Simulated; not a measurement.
# CaO (Fm-3m): Sc_Ca, q = 0

Wanted: the geometry of Sc_Ca at charge 0 in CaO (Fm-3m), and the states that it brings. We take a cell of 54 host atoms with 1 Ca taken out and 1 Sc put in.

Method: plane-wave PAW DFT, r2SCAN; relaxation and single points of a defect supercell.

### Step 1. The structure

The cell holds 54 atoms: 26 Ca, 27 O and 1 Sc. Its edges and angles: a = 10.173 Å, b = 10.173 Å, c = 10.173 Å, α = 60.0°, β = 60.0°, γ = 60.0°. It derives from CaO (space group Fm-3m). Nearest the centre at fractional (0.667, 0.667, 0.333): Sc51 at 0.00 Å, O28 at 2.40 Å, O44 at 2.40 Å, O32 at 2.40 Å, O34 at 2.40 Å, O46 at 2.40 Å, O50 at 2.40 Å, Ca21 at 3.39 Å.

The host's dielectric constants go in as inputs: 3.85 for the electrons alone, 16.67 with the ions, computed on the host (DFPT, PBEsol, on the r2SCAN cell), and a cell off the functional's own equilibrium shifts the ionic part.

The cell's shortest repeat is 10.2 Å.

Spin is on, and the cell's moment is fixed at 1 μB.

### Step 2. Geometry, r2SCAN

Each atom starts 0.05 Å or so off its site in a random direction: a symmetric start keeps its symmetry, and would miss off-centre moves and Jahn–Teller distortions. Forces are taken at one point at (¼, ¼, ¼). The electron count is odd, so at least one spin is unpaired; this run locks the moment at 1 μB.

q0_M1.relax/input.yaml reads:

```yaml
crystal:
  lattice:
    - [0.0, 7.19307716, 7.19307716]
    - [7.19307716, 0.0, 7.19307716]
    - [7.19307716, 7.19307716, 0.0]
  atoms:
    - { symbol: Ca, position: [0.0, 0.0, 0.0] }
    - { symbol: O, position: [0.16666667, 0.16666667, 0.16666667] }
    - { symbol: Ca, position: [0.0, 0.0, 0.33333333] }
    - { symbol: O, position: [0.16666667, 0.16666667, 0.5] }
    - { symbol: Ca, position: [0.0, 0.0, 0.66666667] }
    - { symbol: O, position: [0.16666667, 0.16666667, 0.83333333] }
    - { symbol: Ca, position: [0.0, 0.33333333, 0.0] }
    - { symbol: O, position: [0.16666667, 0.5, 0.16666667] }
    - { symbol: Ca, position: [0.0, 0.33333333, 0.33333333] }
    - { symbol: O, position: [0.16666667, 0.5, 0.5] }
    - { symbol: Ca, position: [0.0, 0.33333333, 0.66666667] }
    - { symbol: O, position: [0.16666667, 0.5, 0.83333333] }
    - { symbol: Ca, position: [0.0, 0.66666667, 0.0] }
    - { symbol: O, position: [0.16666667, 0.83333333, 0.16666667] }
    - { symbol: Ca, position: [0.0, 0.66666667, 0.33333333] }
    - { symbol: O, position: [0.16666667, 0.83333333, 0.5] }
    - { symbol: Ca, position: [0.0, 0.66666667, 0.66666667] }
    - { symbol: O, position: [0.16666667, 0.83333333, 0.83333333] }
    - { symbol: Ca, position: [0.33333333, 0.0, 0.0] }
    - { symbol: O, position: [0.5, 0.16666667, 0.16666667] }
    - { symbol: Ca, position: [0.33333333, 0.0, 0.33333333] }
    - { symbol: O, position: [0.5, 0.16666667, 0.5] }
    - { symbol: Ca, position: [0.33333333, 0.0, 0.66666667] }
    - { symbol: O, position: [0.5, 0.16666667, 0.83333333] }
    - { symbol: Ca, position: [0.33333333, 0.33333333, 0.0] }
    - { symbol: O, position: [0.5, 0.5, 0.16666667] }
    - { symbol: Ca, position: [0.33333333, 0.33333333, 0.33333333] }
    - { symbol: O, position: [0.5, 0.5, 0.5] }
    - { symbol: Ca, position: [0.33333333, 0.33333333, 0.66666667] }
    - { symbol: O, position: [0.5, 0.5, 0.83333333] }
    - { symbol: Ca, position: [0.33333333, 0.66666667, 0.0] }
    - { symbol: O, position: [0.5, 0.83333333, 0.16666667] }
    - { symbol: Ca, position: [0.33333333, 0.66666667, 0.33333333] }
    - { symbol: O, position: [0.5, 0.83333333, 0.5] }
    - { symbol: Ca, position: [0.33333333, 0.66666667, 0.66666667] }
    - { symbol: O, position: [0.5, 0.83333333, 0.83333333] }
    - { symbol: Ca, position: [0.66666667, 0.0, 0.0] }
    - { symbol: O, position: [0.83333333, 0.16666667, 0.16666667] }
    - { symbol: Ca, position: [0.66666667, 0.0, 0.33333333] }
    - { symbol: O, position: [0.83333333, 0.16666667, 0.5] }
    - { symbol: Ca, position: [0.66666667, 0.0, 0.66666667] }
    - { symbol: O, position: [0.83333333, 0.16666667, 0.83333333] }
    - { symbol: Ca, position: [0.66666667, 0.33333333, 0.0] }
    - { symbol: O, position: [0.83333333, 0.5, 0.16666667] }
    - { symbol: Ca, position: [0.66666667, 0.33333333, 0.33333333] }
    - { symbol: O, position: [0.83333333, 0.5, 0.5] }
    - { symbol: Ca, position: [0.66666667, 0.33333333, 0.66666667] }
    - { symbol: O, position: [0.83333333, 0.5, 0.83333333] }
    - { symbol: Ca, position: [0.66666667, 0.66666667, 0.0] }
    - { symbol: O, position: [0.83333333, 0.83333333, 0.16666667] }
    - { symbol: Sc, position: [0.66666667, 0.66666667, 0.33333333], spin: 1.0 }
    - { symbol: O, position: [0.83333333, 0.83333333, 0.5] }
    - { symbol: Ca, position: [0.66666667, 0.66666667, 0.66666667] }
    - { symbol: O, position: [0.83333333, 0.83333333, 0.83333333] }
  host:
    repeats: [3, 3, 3]
    atoms:
      - { symbol: Ca, position: [0.0, 0.0, 0.0] }
      - { symbol: O, position: [0.5, 0.5, 0.5] }
basis:
  ecutwfc: 500
  xc_grid: 2
hamiltonian:
  xc: r2scan
  pseudopotentials: { kind: paw, paw: { folder: soft_1 } }
kpoints:
  mp_grid: { grid: [1, 1, 1], shift: [0.25, 0.25, 0.25] }
magnetization:
  spin_polarized: true
  initial_magnetization: 1
  spin_locking: { lock_magnetization: hard }
scf:
  occupations: { method: fixed }
  max_iter: 80
output:
  forces: true
  charged_corrections:
    epsilon: 3.85
    static_epsilon: 16.67
    defect_position: [0.666667, 0.666667, 0.333333]
relax:
  f_tol: 0.02
  max_steps: 80
  random_displacement: { amplitude: 0.05, seed: 5619 }
checkpoint:
  write: "../q0_M1.relax.run"
  compress: false
  write_wavefunctions: true
  write_every: 100000
```

Started as:

```
dft run input.yaml --threads 4 --pin off --max-ram 15073MiB --backend cpu --events-out ev --progress --plain --runs-dir out
```

Numbers of over 12 decimals in the logs are rounded to 6 here.

The program printed:

```text
[... repeated set-up lines and file paths are left out, and long positions are rounded to six places ...]
Warning: This run holds its total moment fixed (magnetization.spin_locking.lock_magnetization: hard) and mixes its density by anderson or broyden (scf.mixing.algorithm, typed or taken by auto). [...]
Engine: dft, x86_64-unknown-linux-gnu
Pseudopotentials: kind: paw
Pseudopotential: Ca, paw, valence charge 10, recommended cutoff 500 eV (meta_gga), soft_1/Ca.paw
Pseudopotential: O, paw, valence charge 6, recommended cutoff 500 eV (meta_gga), soft_1/O.paw
Pseudopotential: Sc, paw, valence charge 11, recommended cutoff 500 eV (meta_gga), soft_1/Sc.paw
Functional definition: r2SCAN
  parameter k0 = 0.174
  parameter k1 = 0.065
  parameter a1 = 4.9479
  exchange = r2scan_x(k0 = k0, k1 = k1, a1 = a1)
  correlation = r2scan_c
Crystal: 54 atoms, lattice volume = 744.345 Å³
Basis set: ecut = 500 eV, 18883 PW (Γ), exchange–correlation on 150×150×150 points (8 copies of the dense FFT grid, shifted against one another)
Bands: 271, of which v1, the nominal top of the filled ones, is band 217 counted from 1 (216 counted from 0)
Symmetry: 1 space group operations
k-points: 1
Non-local potential: Ca, projectors of the file, l = 0: 3, l = 1: 2, l = 2: 2
Non-local potential: O, projectors of the file, l = 0: 2, l = 1: 2, l = 2: 1
Non-local potential: Sc, projectors of the file, l = 0: 3, l = 1: 2, l = 2: 3, l = 3: 1
PAW form: soft (Blöchl's): semilocal exchange-correlation on the pseudo side does not see the compensation charge
PAW frozen core: Ca, regenerated for the run's functional (the file was generated under x = pbe(κ = 0.804, μ = 0.219515), c = pbe(β = 0.066725))
PAW frozen core: O, regenerated for the run's functional (the file was generated under x = pbe(κ = 0.804, μ = 0.219515), c = pbe(β = 0.066725))
PAW frozen core: Sc, regenerated for the run's functional (the file was generated under x = pbe(κ = 0.804, μ = 0.219515), c = pbe(β = 0.066725))
PAW one-centre angular grid: Ca, 302 points (default); XC on 160 Gauss nodes
PAW one-centre angular grid: O, 302 points (default); XC on 160 Gauss nodes
PAW one-centre angular grid: Sc, 590 points (default); XC on 224 Gauss nodes
Initial density: superposition of atomic densities (chi_scale 0.1, normalization cell, long waves kept (reshape's long-wave potential 0.08 eV rms))
Starting moments: Σ|m| = 1 μB on 1 of 54 sites
Initial wavefunctions: pseudopotential atomic-orbital guess
Functional: x = r2scan, c = r2scan; τ floored in thin density (d = 2e-4 eV/Å³)
SCF iter   1: F=—  HF=-64961.846182 eV  |F-HF|=—  |Δ(HF+E_count)|=         —  Δρ=4.53e-2 (↑4.53e-2 ↓4.37e-2)  dr2=5.35e1  dr2_τ=3.21e-1  dr2_m=5.22e-1  M=1.000 μB ∫|m|=1.120 μB  β_m=1.20  ethr=3.10e-3  ⟨swp⟩=6.0  Hψ=2541  notcnv=0  defer=106
preconditioner: auto → Resta (q_TF=auto, 2.493 Å⁻¹)  ε∞=3.1  [insulator: Δε(μ)=0.029 eV  Ē_g=17.995 eV  n_scr=180 (ndim 8)  ℏωp=26.3 eV  f_vac=0.000  ε∞_Penn≈3.1]
spin=Collinear: Resta preconditioning applied to the charge; magnetization (m = ρ↑ − ρ↓) channel mixes plain (no charge-response kernel on spin).
SCF iter   2: F=—  HF=-64955.929164 eV  |F-HF|=—  |Δ(HF+E_count)|=    5.92e0  Δρ=1.92e-2 (↑1.91e-2 ↓1.92e-2)  dr2=1.16e1  dr2_τ=2.11e-1  dr2_m=7.02e-2  M=1.000 μB ∫|m|=1.180 μB  β_m=1.20  ethr=3.10e-3  ⟨swp⟩=5.0  Hψ=1304  notcnv=0  defer=105  κ⁻¹=1.0e0(r=1)
SCF iter   3: F=—  HF=-64955.966941 eV  |F-HF|=—  |Δ(HF+E_count)|=   3.78e-2  Δρ=1.33e-2 (↑1.33e-2 ↓1.19e-2)  dr2=4.88e0  dr2_τ=5.66e-2  dr2_m=3.71e-2  M=1.000 μB ∫|m|=1.158 μB  β_m=1.20  ethr=2.67e-3  ⟨swp⟩=5.0  Hψ=1021  notcnv=0  defer=102  κ⁻¹=6.6e-2(r=2)
SCF iter   4: F=—  HF=-64956.720527 eV  |F-HF|=—  |Δ(HF+E_count)|=   7.54e-1  Δρ=8.13e-3 (↑7.27e-3 ↓8.13e-3)  dr2=1.72e0  dr2_τ=2.02e-2  dr2_m=2.21e-2  M=1.000 μB ∫|m|=1.114 μB  β_m=1.20  ethr=1.13e-3  ⟨swp⟩=4.0  Hψ=974  notcnv=0  defer=104  κ⁻¹=2.9e-2(r=3)
SCF iter   5: F=—  HF=-64957.323304 eV  |F-HF|=—  |Δ(HF+E_count)|=   6.03e-1  Δρ=4.06e-3 (↑4.06e-3 ↓3.35e-3)  dr2=3.42e-1  dr2_τ=6.08e-3  dr2_m=9.70e-3  M=1.000 μB ∫|m|=1.098 μB  β_m=1.20  ethr=3.98e-4  ⟨swp⟩=4.0  Hψ=1040  notcnv=0  defer=104  κ⁻¹=3.9e-3(r=4)
SCF iter   6: F=—  HF=-64957.362239 eV  |F-HF|=—  |Δ(HF+E_count)|=   3.89e-2  Δρ=2.21e-3 (↑2.21e-3 ↓2.16e-3)  dr2=9.13e-2  dr2_τ=1.95e-3  dr2_m=4.14e-4  M=1.000 μB ∫|m|=1.108 μB  β_m=1.20  ethr=7.89e-5  ⟨swp⟩=4.5  Hψ=900  notcnv=0  defer=105  κ⁻¹=9.6e-4(r=5)
SCF iter   7: F=—  HF=-64957.383475 eV  |F-HF|=—  |Δ(HF+E_count)|=   2.12e-2  Δρ=1.21e-3 (↑1.21e-3 ↓8.43e-4)  dr2=2.81e-2  dr2_τ=4.47e-4  dr2_m=1.05e-3  M=1.000 μB ∫|m|=1.110 μB  β_m=1.20  ethr=2.11e-5  ⟨swp⟩=5.0  Hψ=902  notcnv=0  defer=105  κ⁻¹=1.3e-4(r=6)
SCF iter   8: F=—  HF=-64957.385927 eV  |F-HF|=—  |Δ(HF+E_count)|=   2.45e-3  Δρ=5.55e-4 (↑5.55e-4 ↓3.85e-4)  dr2=3.28e-3  dr2_τ=5.61e-5  dr2_m=1.89e-4  M=1.000 μB ∫|m|=1.104 μB  β_m=1.20  ethr=6.49e-6  ⟨swp⟩=5.0  Hψ=964  notcnv=0  defer=105  κ⁻¹=6.7e-5(r=7)
SCF iter   9: F=—  HF=-64957.388952 eV  |F-HF|=—  |Δ(HF+E_count)|=   3.02e-3  Δρ=4.70e-4 (↑4.70e-4 ↓2.99e-4)  dr2=2.20e-3  dr2_τ=2.28e-5  dr2_m=6.24e-5  M=1.000 μB ∫|m|=1.104 μB  β_m=1.20  ethr=7.57e-7  ⟨swp⟩=3.0  Hψ=1000  notcnv=0  defer=105  κ⁻¹=3.1e-6(r=8)
SCF iter  10: F=—  HF=-64957.389707 eV  |F-HF|=—  |Δ(HF+E_count)|=   7.55e-4  Δρ=4.63e-4 (↑4.63e-4 ↓2.77e-4)  dr2=2.15e-3  dr2_τ=1.34e-5  dr2_m=6.48e-5  M=1.000 μB ∫|m|=1.103 μB  β_m=1.20  ethr=5.09e-7  ⟨swp⟩=3.0  Hψ=890  notcnv=0  defer=105  κ⁻¹=7.5e-6(r=8)
SCF iter  11: F=—  HF=-64957.390172 eV  |F-HF|=—  |Δ(HF+E_count)|=   4.65e-4  Δρ=4.68e-4 (↑4.68e-4 ↓2.74e-4)  dr2=2.20e-3  dr2_τ=1.10e-5  dr2_m=6.90e-5  M=1.000 μB ∫|m|=1.103 μB  β_m=1.20  ethr=4.97e-7  ⟨swp⟩=2.5  Hψ=889  notcnv=0  defer=105  κ⁻¹=1.2e-6(r=8)
SCF iter  12: F=—  HF=-64957.389475 eV  |F-HF|=—  |Δ(HF+E_count)|=   6.97e-4  Δρ=4.47e-4 (↑4.47e-4 ↓2.66e-4)  dr2=2.01e-3  dr2_τ=1.05e-5  dr2_m=6.61e-5  M=1.000 μB ∫|m|=1.104 μB  β_m=1.20  ethr=4.97e-7  ⟨swp⟩=3.5  Hψ=892  notcnv=0  defer=105  κ⁻¹=1.9e-6(r=8)
SCF iter  13: F=—  HF=-64957.387668 eV  |F-HF|=—  |Δ(HF+E_count)|=   1.81e-3  Δρ=4.61e-4 (↑4.61e-4 ↓2.29e-4)  dr2=1.83e-3  dr2_τ=1.30e-5  dr2_m=1.38e-4  M=1.000 μB ∫|m|=1.106 μB  β_m=1.20  ethr=4.64e-7  ⟨swp⟩=4.5  Hψ=1275  notcnv=0  defer=105  κ⁻¹=7.3e-3(r=7)
SCF iter  14: F=—  HF=-64957.388522 eV  |F-HF|=—  |Δ(HF+E_count)|=   8.54e-4  Δρ=5.90e-4 (↑5.90e-4 ↓4.23e-4)  dr2=2.36e-3  dr2_τ=5.64e-5  dr2_m=8.24e-4  M=1.000 μB ∫|m|=1.105 μB  β_m=1.20  ethr=4.23e-7  ⟨swp⟩=4.5  Hψ=1611  notcnv=0  defer=105  κ⁻¹=3.4e-3(r=7)
[...]
SCF iter   1: F=—  HF=-64958.364831 eV  |F-HF|=—  |Δ(HF+E_count)|=         —  Δρ=1.43e-4 (↑1.43e-4 ↓7.05e-5)  dr2=3.57e-4  dr2_τ=4.19e-4  dr2_m=2.91e-5  M=1.000 μB ∫|m|=1.119 μB  β_m=1.20  ethr=3.67e-7  ⟨swp⟩=4.5  Hψ=966  notcnv=0  defer=105
SCF iter   2: F=—  HF=-64958.364969 eV  |F-HF|=—  |Δ(HF+E_count)|=   1.38e-4  Δρ=6.64e-5 (↑6.64e-5 ↓6.32e-5)  dr2=1.56e-4  dr2_τ=1.32e-6  dr2_m=1.57e-6  M=1.000 μB ∫|m|=1.119 μB  β_m=1.20  ethr=8.25e-8  ⟨swp⟩=2.0  Hψ=1003  notcnv=0  defer=105  κ⁻¹=1.0e0(r=1)
SCF iter   3: F=—  HF=-64958.364977 eV  |F-HF|=—  |Δ(HF+E_count)|=   7.27e-6  Δρ=5.01e-5 (↑5.01e-5 ↓4.00e-5)  dr2=3.61e-5  dr2_τ=8.82e-7  dr2_m=2.95e-6  M=1.000 μB ∫|m|=1.119 μB  β_m=1.20  ethr=3.61e-8  ⟨swp⟩=2.5  Hψ=841  notcnv=0  defer=98  κ⁻¹=2.3e-1(r=2)
SCF iter   4: F=—  HF=-64958.366412 eV  |F-HF|=—  |Δ(HF+E_count)|=   1.44e-3  Δρ=3.62e-5 (↑3.62e-5 ↓3.01e-5)  dr2=2.54e-5  dr2_τ=3.01e-7  dr2_m=2.17e-7  M=1.000 μB ∫|m|=1.119 μB  β_m=1.20  ethr=8.34e-9  ⟨swp⟩=2.0  Hψ=829  notcnv=0  defer=98  κ⁻¹=6.4e-3(r=3)
SCF iter   5: F=—  HF=-64958.366415 eV  |F-HF|=—  |Δ(HF+E_count)|=   2.38e-6  Δρ=3.03e-5 (↑3.03e-5 ↓1.67e-5)  dr2=1.69e-5  dr2_τ=1.92e-7  dr2_m=8.59e-7  M=1.000 μB ∫|m|=1.119 μB  β_m=1.20  ethr=5.85e-9  ⟨swp⟩=2.5  Hψ=874  notcnv=0  defer=98  κ⁻¹=2.1e-3(r=4)
SCF iter   6: F=—  HF=-64958.366415 eV  |F-HF|=—  |Δ(HF+E_count)|=   4.38e-7  Δρ=1.04e-5 (↑8.18e-6 ↓1.04e-5)  dr2=1.88e-6  dr2_τ=1.42e-8  dr2_m=1.46e-8  M=1.000 μB ∫|m|=1.119 μB  β_m=1.20  ethr=3.91e-9  ⟨swp⟩=2.0  Hψ=875  notcnv=0  defer=98  κ⁻¹=5.9e-4(r=5)
SCF iter   7: F=—  HF=-64958.366416 eV  |F-HF|=—  |Δ(HF+E_count)|=   6.94e-7  Δρ=3.65e-6 (↑3.65e-6 ↓3.12e-6)  dr2=2.23e-7  dr2_τ=4.81e-9  dr2_m=1.24e-8  M=1.000 μB ∫|m|=1.119 μB  β_m=1.20  ethr=4.33e-10  ⟨swp⟩=2.0  Hψ=840  notcnv=0  defer=98  κ⁻¹=1.7e-4(r=6)
SCF iter   8: F=—  HF=-64958.366416 eV  |F-HF|=—  |Δ(HF+E_count)|=   4.33e-8  Δρ=2.02e-6 (↑2.02e-6 ↓1.86e-6)  dr2=5.80e-8  dr2_τ=1.40e-9  dr2_m=1.17e-9  M=1.000 μB ∫|m|=1.119 μB  β_m=1.20  ethr=2.31e-11  ⟨swp⟩=3.5  Hψ=1417  notcnv=0  κ⁻¹=3.7e-5(r=7)
SCF iter   9: F=—  HF=-64958.366416 eV  |F-HF|=—  |Δ(HF+E_count)|=   2.01e-8  Δρ=8.81e-7 (↑7.79e-7 ↓8.81e-7)  dr2=1.27e-8  dr2_τ=2.61e-10  dr2_m=7.62e-10  M=1.000 μB ∫|m|=1.119 μB  β_m=1.20  ethr=1.34e-11  ⟨swp⟩=3.0  Hψ=1202  notcnv=0  κ⁻¹=8.9e-6(r=8)
SCF iter  10: F=-64958.366416 eV  HF=-64958.366416 eV  |F-HF|=5.89e-10  |Δ(HF+E_count)|=   1.27e-8  Δρ=4.09e-7 (↑4.09e-7 ↓2.44e-7)  dr2=1.74e-9  dr2_τ=4.64e-11  dr2_m=3.34e-10  M=1.000 μB ∫|m|=1.119 μB  ethr=2.94e-12  ⟨swp⟩=3.0  Hψ=1230  notcnv=0
SCF 14 converged in 10 iterations: F = -64958.366416 eV  dr2 = 1.74e-9
relax step  14: F+E_penalty+E_count = -64958.36641598 eV  Δ(F+E_penalty+E_count) = -9.087e-5 eV  max|allowed force component| = 6.609e-3 eV/Å  Δτ_max = 0.0032 Å  (10 SCF iters, accepted)
NSCF: frozen V_eff on 1 k-points
the band table was solved once a step of the walk had ended and its energy, with any forces and stress, was formed, with the checks that follow a solve (2517 applications of the Hamiltonian). They found nothing against the state; [...]
iter 1 solved again at ethr=1.00e-12 eV; its pass at ethr=3.10e-3 eV (dr2=1.75e-9 eV) is discarded
SCF iter   1: F=—  HF=-64958.366416 eV  |F-HF|=—  |Δ(HF+E_count)|=         —  Δρ=4.09e-7 (↑4.09e-7 ↓2.45e-7)  dr2=1.73e-9  dr2_τ=4.65e-11  dr2_m=3.35e-10  M=1.000 μB ∫|m|=1.119 μB  β_m=1.20  ethr=1.00e-12  ⟨swp⟩=2.0  Hψ=1936  notcnv=0
SCF iter   2: F=-64958.366416 eV  HF=-64958.366416 eV  |F-HF|=4.37e-11  |Δ(HF+E_count)|=   1.32e-9  Δρ=4.14e-7 (↑4.14e-7 ↓1.90e-7)  dr2=2.17e-9  dr2_τ=2.34e-11  dr2_m=1.36e-10  M=1.000 μB ∫|m|=1.119 μB  ethr=1.00e-12  ⟨swp⟩=3.0  Hψ=954  notcnv=0
SCF 15 converged in 2 iterations: F = -64958.366416 eV  dr2 = 2.17e-9
NSCF: frozen V_eff on 1 k-points
the band table was solved once a step of the walk had ended and its energy, with any forces and stress, was formed, with the checks that follow a solve (1742 applications of the Hamiltonian). They found nothing against the state; [...]
SCF converged after 2 iterations
Stability not checked: this state was not tested for a lower state beside it, because the mixer in use, unlike msr1, does not test its closes by its own steps (another_mixer; see scf.mixing.algorithm and scf.lower_state_search)
Magnetization: 1.0000 μB (217.0000 up, 216.0000 down)
Absolute magnetization: 1.1191 μB (∫|ρ↑−ρ↓|, with the PAW one-centre terms)
Spin contamination: 0.0013 ħ² per cell (⟨S²⟩ above its minimum at these occupations)
Per-site moments (μB) at R_I (Å): [(0.00536165, 0.982375), (-0.00114721, 0.986246), (0.0059109, 0.987094), [... 51 left out ...]
Free energy (F): -64958.366416 eV
Harris-Foulkes:  -64958.366416 eV  (|F-HF|=4.37e-11)
Internal energy: -64958.366416 eV  (E = F + TS)
E sigma→0 (E₀):  -64958.366416 eV
Fermi energy:    11.806486 (↑ 11.806486, ↓ 7.348307) eV
--- Per-component energies (eV) ---
  E_band       = -3096.594018
  E_kinetic    = 11471.217270
  E_local      = -24190.293468  (includes V_loc(G=0)·N_el)
  E_nonlocal   = 3865.333916
  E_hartree    = 8058.603240
  E_xc         = -5358.040494
  E_vxc        = -7628.988153  (∫ρ·V_xc dr)
  E_paw        = -28093.490671  (= ΣΔE_a)
  E_vpaw       = -3200.530324  (= ΣTr[D̂ρ^β])
  E_aug_tail   = 0.007188  (compensation charges beyond the density's cutoff)
  E_vtau       = 469.453127  (kinetic-family band-sum trace: ∫τ·v_τ [+ j·A + Jᵃ·Aᵃ] dr)
  E_ewald      = -30704.865191
  E_core_change = -6.838206  (= ΣΔE_core)
  E_smearing   = -0.000000  (= −TS)
  E_closure    = -0.000000  (closes the sum)
  Σ components = -64958.366416   (vs F -64958.366416, Δ=0.00e0)
--- Forces (eV/Å), atoms counted from 1 ---
  atom   1  Ca     0.00279215    -0.00129460    -0.00050727
  atom   2  O     -0.00070229    -0.00435515    -0.00034052
  [... 25 atoms left out ...]
  atom  28  O      0.00335163    -0.00313724    -0.00444549
  [... 3 atoms left out ...]
  atom  32  O     -0.00004634    -0.00130481    -0.00339407
  atom  33  Ca     0.00052229    -0.00280087    -0.00166807
  atom  34  O      0.00665249     0.00028930    -0.00301761
  atom  35  Ca     0.00040956    -0.00118729    -0.00172412
  [... 8 atoms left out ...]
  atom  44  O     -0.00315435    -0.00107111    -0.00001705
  atom  45  Ca    -0.00145926     0.00080571    -0.00210711
  atom  46  O     -0.00068685    -0.00019460     0.00250883
  [... 3 atoms left out ...]
  atom  50  O     -0.00226670     0.00229391     0.00049342
  atom  51  Sc     0.00111296     0.00270205     0.00199221
  [... 3 atoms left out ...]
  max |Σ_I F_I| component: 7.58e-2 eV/Å
--- Band table (eV) ---
  k-point 0 ↑: bands = ["-41.4138", "-31.6930", "-31.6858", "-31.5766", [... 263 left out ...] "15.6406", "15.7758", "15.8267", "15.8293"]
  k-point 0 ↓: bands = ["-41.0715", "-31.6846", "-31.6780", "-31.5591", [... 263 left out ...] "15.6759", "15.8060", "15.8518", "15.8623"]
--- Relaxed structure (14 steps of the walk, 14 accepted, 0 SCFs on fresh bases) ---
  F+E_penalty+E_count = -64958.36641598 eV   max|allowed force component| = 6.609e-3 eV/Å
  atoms:
    - { symbol: Ca, position: [0.000293, 0.001065, -0.000298] }
    - { symbol: O, position: [0.165893, 0.166588, 0.166475] }
    [... 25 atoms left out ...]
    - { symbol: O, position: [0.511867, 0.512450, 0.487421] }
    [... 3 atoms left out ...]
    - { symbol: O, position: [0.506201, 0.825707, 0.174807] }
    - { symbol: Ca, position: [0.332935, 0.667414, 0.333339] }
    - { symbol: O, position: [0.506833, 0.826185, 0.492887] }
    - { symbol: Ca, position: [0.333537, 0.667208, 0.666441] }
    [... 8 atoms left out ...]
    - { symbol: O, position: [0.824858, 0.506931, 0.174908] }
    - { symbol: Ca, position: [0.666657, 0.333667, 0.333281] }
    - { symbol: O, position: [0.825429, 0.507420, 0.493089] }
    [... 3 atoms left out ...]
    - { symbol: O, position: [0.819837, 0.820745, 0.180361] }
    - { symbol: Sc, position: [0.665824, 0.666564, 0.333893] }
    [... 3 atoms left out ...]
```

It took 9.4 min on 4 threads of Intel Xeon Platinum 8259CL at 2.50GHz (Skylake/Cascade Lake), shared host; peak memory 3.3 GiB.

(Continued in part 2 of 2.)

[Logs are printed without paths, hosts, clocks, repeated set-up lines and the standing remarks that a program may print on its own settings, such as how far it seeks lower states.]

[Hosts, paths, dates, database ids (printed as entryN), source tags and the programs' standing remarks are cut or masked in the printed files.]

[A defect's name tells the site on which it was built; relaxed atoms can leave that site.]

[For some hosts the program warned that the k-mesh of the response run may be too coarse for force constants and the static dielectric constant; such warnings are not shown here.]
